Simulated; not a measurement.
# Second-order optical response of BeTe

Aim: the second-order susceptibility of BeTe, which has no centre of inversion. The cell comes from an older database entry, whose edges can differ from later determinations, mostly by under a per cent.

Method: DFT, PBE, plane-wave PAW, default files, scalar-relativistic, independent-particle optical response without local fields.

The database entry behind the starting cell differs from later determinations by our own check (an axis about 1.5 % short against later determinations), so it need not match the best structure at ambient conditions.

## (1) Set-up

Symmetry: F-43m, No. 216, cubic system. The conventional cell has a = 5.540 Å, b = 5.540 Å, c = 5.540 Å, α = 90.00°, β = 90.00°, γ = 90.00°. Nearest to Te lie 4 Be at 2.40 Å. Be has 4 Te at 2.40 Å nearest. Farther neighbours and most contacts between anions are not listed.

## (2) Ground state and bands

First the ground state: is it a metal or has it a gap?

This step: DFT, PBE, plane-wave PAW, default files, scalar-relativistic, ground state.

Contents of input.yaml:

```yaml
crystal:
  lattice:
    - [0.0, 2.77, 2.77]
    - [2.77, 0.0, 2.77]
    - [2.77, 2.77, 0.0]
  atoms:
    - { symbol: Te, position: [0.75, 0.75, 0.75] }
    - { symbol: Be, position: [0.0, 0.0, 0.0] }
kpoints:
  mp_grid: { grid: [7, 7, 7] }
  band_path:
    path:
      - [[0.0, 0.0, 0.0], [0.5, 0.0, 0.5], [0.5, 0.25, 0.75], [0.375, 0.375, 0.75], [0.0, 0.0, 0.0], [0.5, 0.5, 0.5], [0.625, 0.25, 0.625], [0.5, 0.25, 0.75], [0.5, 0.5, 0.5], [0.375, 0.375, 0.75]]
      - [[0.625, 0.25, 0.625], [0.5, 0.0, 0.5]]
    npoints: 6
scf:
  occupations: { method: fermi_dirac, width: 0.05 }
  n_extra_bands: 6
hamiltonian:
  xc: pbe
  pseudopotentials: { kind: paw }
output:
  forces: true
  stress: true
  populations: true
  write_bands: true
  write_density: true
  write_potential: true
  elf: true
  volumetric_format: npy
```

Run with:

```console
> dft run input.yaml --threads 4 --pin off --max-ram 8192MiB --backend cpu --events-out ev --progress --plain --runs-dir out
```

Numbers of over 12 decimals in the logs are rounded to 6 here.

The program printed:

```text
[...]
Crystal: 2 atoms, lattice volume = 42.508 Å³
Basis set: ecut = 420 eV, 869 PW (Γ), exchange–correlation on 54×54×54 points (8 copies of the dense FFT grid, shifted against one another)
Bands: 15, of which v1, the nominal top of the filled ones, is band 9 counted from 1 (8 counted from 0)
[...]
Space group: F-43m (ITA 216), of the structure as read, at distance tolerance 3.5e-5 Å
k-points: 20 of 343 (time reversal used)
[...]
preconditioner: auto → none  [insulator: Δε(μ)=1.926 eV  Ē_g=12.190 eV  σ=0.050 eV  W_gap=1.00  n_scr=14 (ndim 8)  ℏωp=16.1 eV  f_vac=0.007  D(μ)=0.00/eV (n_scr^D=0)  ε∞_Penn≈2.7]
[...]
SCF 1 converged in 7 iterations: F = -7073.406441 eV  dr2 = 1.34e-8
[...]
SCF converged after 7 iterations
Free energy (F): -7073.406441 eV
[...]
Fermi energy:    9.039256 eV
[...]
```

Elapsed: 0.65 s, on 4 threads of AMD EPYC 9R14 (Zen 4), shared host; peak memory 0.4 GiB.

Read-outs, printed or worked out from the files:

* free energy: -7073.4064 eV
* Fermi energy: 9.039 eV
* gap by band count: 1.925 eV
* electrons: 18
* symmetry operations: 24
* pressure: 4.289 GPa
* gap on the k-mesh: 1.925 eV
* volume: 42.51 Å³
* gap on the path: 1.863 eV
* least direct gap on the path: 3.586 eV

There is a gap, 1.86 eV on the path. The cell is left with a pressure of 4.3 GPa, as it stands unrelaxed at this level.

## (3) Spectrum

With the density converged, the vertical transitions are summed over the zone.

This step: DFT, PBE, plane-wave PAW, default files, scalar-relativistic, independent-particle optical response without local fields.

input.yaml, the sections that differ from step 2:

```yaml
kpoints:
  mp_grid: { grid: [7, 7, 7] }
scf:
  occupations: { method: fixed }
output:
  optics:
    e_range: [0, 20]
    de: 0.05
    sigma: 0.15
    nscf_kmesh: { grid: [8, 8, 8] }
    bands: { spectra_wanted_up_to: 20 }
# crystal, hamiltonian: as in step 2
```

The program printed:

```text
[...]
Crystal: 2 atoms, lattice volume = 42.508 Å³
Basis set: ecut = 420 eV, 869 PW (Γ)
Bands: 13, of which v1, the nominal top of the filled ones, is band 9 counted from 1 (8 counted from 0)
Symmetry: 24 space group operations
[...]
k-points: 20 of 343 (time reversal used)
[...]
SCF iter   1: F=—  HF=-7073.406645 eV  |F-HF|=—  |Δ(HF+E_count)|=         —  Δρ=5.86e-4  dr2=1.37e-4  ethr=1.77e-3  ⟨swp⟩=5.2  Hψ=1398  notcnv=0  defer=29
[...]
SCF iter  10: F=-7073.406465 eV  HF=-7073.406465 eV  |F-HF|=5.46e-12  |Δ(HF+E_count)|=  6.73e-11  Δρ=1.67e-9  dr2=1.56e-15  ethr=1.00e-12  ⟨swp⟩=3.7  Hψ=1134  notcnv=0
SCF 1 converged in 10 iterations: F = -7073.406465 eV  dr2 = 1.56e-15
[...]
NSCF: frozen V_eff on 29 k-points
output.optics: what the bands over the 30 summed would add to eps1, eps2 and the energy-loss function is held between a lower and an upper bound (8 Lanczos steps). eps1, eps2 and their loss function (loss_summed_bands) are given on every row as the summed bands alone make them. Along an axis, on a row where the two bounds hold the loss function to about 1 % of the greater of itself and 0.5 % of |1/eps|, its cell (loss_completed) is given, with the completed eps1 and eps2 that it is formed of (a cell that is left empty reads nan in the table and null in the record). The two bounds hold it so along every axis on all 401 rows up to 20.000 eV. [rest of the remark cut]
SCF converged after 10 iterations
Free energy (F): -7073.406465 eV
[...]
Internal energy: -7073.406465 eV  (E = F + TS)
E sigma→0 (E₀):  -7073.406465 eV
Fermi energy:    8.093812 eV
[...]
--- Band table (eV; the first three rows and the last of 20) ---
  k-point 0: bands = [... 5 lower, -4.5407, 8.0938, 8.0938, 8.0938, 11.6793, 11.6793, 11.6793, 12.2880]
  k-point 1: bands = [... 5 lower, -4.3350, 6.4142, 7.7721, 7.7721, 11.7027, 12.1392, 12.1392, 13.8002]
  k-point 2: bands = [... 5 lower, -3.7821, 4.0587, 7.2437, 7.2437, 11.4805, 12.6850, 12.6850, 15.7389]
  k-point 19: bands = [... 5 lower, -2.5448, 3.2429, 3.9559, 5.1948, 12.0524, 14.1308, 14.5039, 15.0818]
```

Elapsed: 3.4 s, on 4 threads; peak memory 0.61 GiB.

In the SCF lines HF is the Harris–Foulkes energy and dr2 the Hartree energy of the density residual, in eV; the loop may stop once dr2 is under the threshold and the program's other checks hold. Hψ counts applications of the Hamiltonian.

This step gave:

```
electronic dielectric constant ε∞, mean over x, y and z (by symmetry where fewer were run)                                                          : 8.080
absorption onset, first axis (α over 10⁴ cm⁻¹, or the direct gap if that lies higher)                                                               : 3.585 eV
main peak of Im epsilon, first axis                                                                                                                 : 5.117 eV
photocurrent from vertical transitions in a film 500 nm thick on a perfect mirror (two passes), AM1.5G, no front reflection, all carriers collected : 0.3149 mA/cm²
least direct gap on the mesh                                                                                                                        : 3.585 eV
bands summed                                                                                                                                        : 30
spectra valid up to                                                                                                                                 : 28.02 eV
program's estimate of the k-sum error in Im epsilon                                                                                                 : 0.27 %
electrons in the f-sum                                                                                                                              : 13.23
```

The Im ε, any direction by photon energy; read off at these points:

```
photon energy (eV)  Im ε, any direction
              3.00                    0
              3.50                0.384
              4.00                 6.81
              4.50                 14.5
              5.00                 31.0
              5.10                 36.2
              5.50                 17.7
              6.00                 13.5
              6.50                 9.20
              7.00                 6.25
              7.50                 4.65
              8.00                 3.44
              8.50                 2.53
              9.00                 2.43
              9.50                 1.93
             10.00                 1.62
             10.50                 1.44
             11.00                 1.20
             11.50                 1.01
             12.00                0.910
             12.50                0.747
             13.00                0.698
             13.50                0.619
             14.00                0.555
             14.50                0.529
             15.00                0.496
             15.50                0.422
             16.00                0.372
             16.50                0.302
             17.00                0.264
             17.50                0.209
             18.00                0.162
             18.50                0.171
             19.00                0.140
             19.50                0.163
             20.00                0.175
```

The Im ε, any direction has its highest peak at 5.1 eV. 

## (4) Second-order susceptibility

Perturbation theory gives the static χ(2) as a third derivative of the energy, with local fields and without empty bands; it vanishes with a centre of inversion.

This step: DFT, PBE, plane-wave PAW, default files, scalar-relativistic, static second-order response by perturbation theory.

input.yaml, the sections that differ from step 3:

```yaml
dielectric:
  raman: true
# crystal, kpoints, scf, hamiltonian: as in step 3
# output: removed
```

The program printed:

```text
[...]
Crystal: 2 atoms, lattice volume = 42.508 Å³
Basis set: ecut = 420 eV, 869 PW (Γ), exchange–correlation on 54×54×54 points (8 copies of the dense FFT grid, shifted against one another)
Bands: 13, of which v1, the nominal top of the filled ones, is band 9 counted from 1 (8 counted from 0)
[...]
k-points: 64 of 343 (irreducible under 4 space group operations, time reversal used)
[...]
SCF 1 converged in 10 iterations: F = -7073.406441 eV  dr2 = 6.83e-15
[...]
DFPT response loops at Γ: preconditioner auto → none (the input reference at scf.mixing.eps_inf says where Resta's filter doesn't serve); β = 0.50; Broyden in place of MSR1
[...]
Bands: 10, of which v1, the nominal top of the filled ones, is band 9 counted from 1 (8 counted from 0)
k-points: 60
[...]
SCF 1 converged in 5 iterations: F = -7073.407869 eV  dr2 = 1.39e-11
[...]
SCF converged after 10 iterations
Free energy (F): -7073.406441 eV
[...]
Fermi energy:    8.093771 eV
[...]
ε∞ (high-frequency dielectric tensor):
[...]
solved inside a basis spanned on kpoints, on 8×8×8 k-points transformed towards the longest dipole: ε∞ is read to err by 2.1e-2, Z* by 1.7e-2 e (field_mesh: kpoints solves on kpoints); Z* is corrected for what the basis lacks
[...]
```

Run time: 25 s. Hardware: 4 threads; peak memory 0.74 GiB.

Numbers from this step:

```
largest chi(2) component at low energy : 11.80 pm/V
```

Static second-order susceptibility; symmetry ties some of these components together. Chi2, by row:

```
component  χ(2) (pm/V)  d (pm/V)
      xyz        -11.8      -5.9
```

## (5) Outcome

```json
{
 "gap on the path": "1.86 eV",
 "least direct gap on the path": "3.59 eV",
 "electronic dielectric constant ε∞, mean over x, y and z (by symmetry where fewer were run) (independent particles)": "8.08",
 "absorption onset, first axis (α over 10⁴ cm⁻¹, or the direct gap if that lies higher)": "3.59 eV",
 "main peak of Im epsilon, first axis": "5.12 eV",
 "photocurrent from vertical transitions in a film 500 nm thick on a perfect mirror (two passes), AM1.5G, no front reflection, all carriers collected": "0.315 mA/cm²",
 "largest chi(2) component at low energy (second-order susceptibility)": "11.8 pm/V"
}
```

**Reading.** The largest component at low energy is 11.8 pm/V. In the base spectrum excitons and phonon-assisted transitions are missing, and so are local fields; PBE gaps are as a rule too small, which pulls the onset down and ε∞ up. In the base run ε includes the program's bounded estimate of what the bands above those summed add. Spin-orbit coupling is left out although heavy atoms are present.

[Logs are printed without paths, hosts, clocks, repeated set-up lines and the standing remarks that a program may print on its own settings, such as how far it seeks lower states.]

[Hosts, paths, dates, database ids (printed as entryN), source tags and the programs' standing remarks are cut or masked in the printed files.]
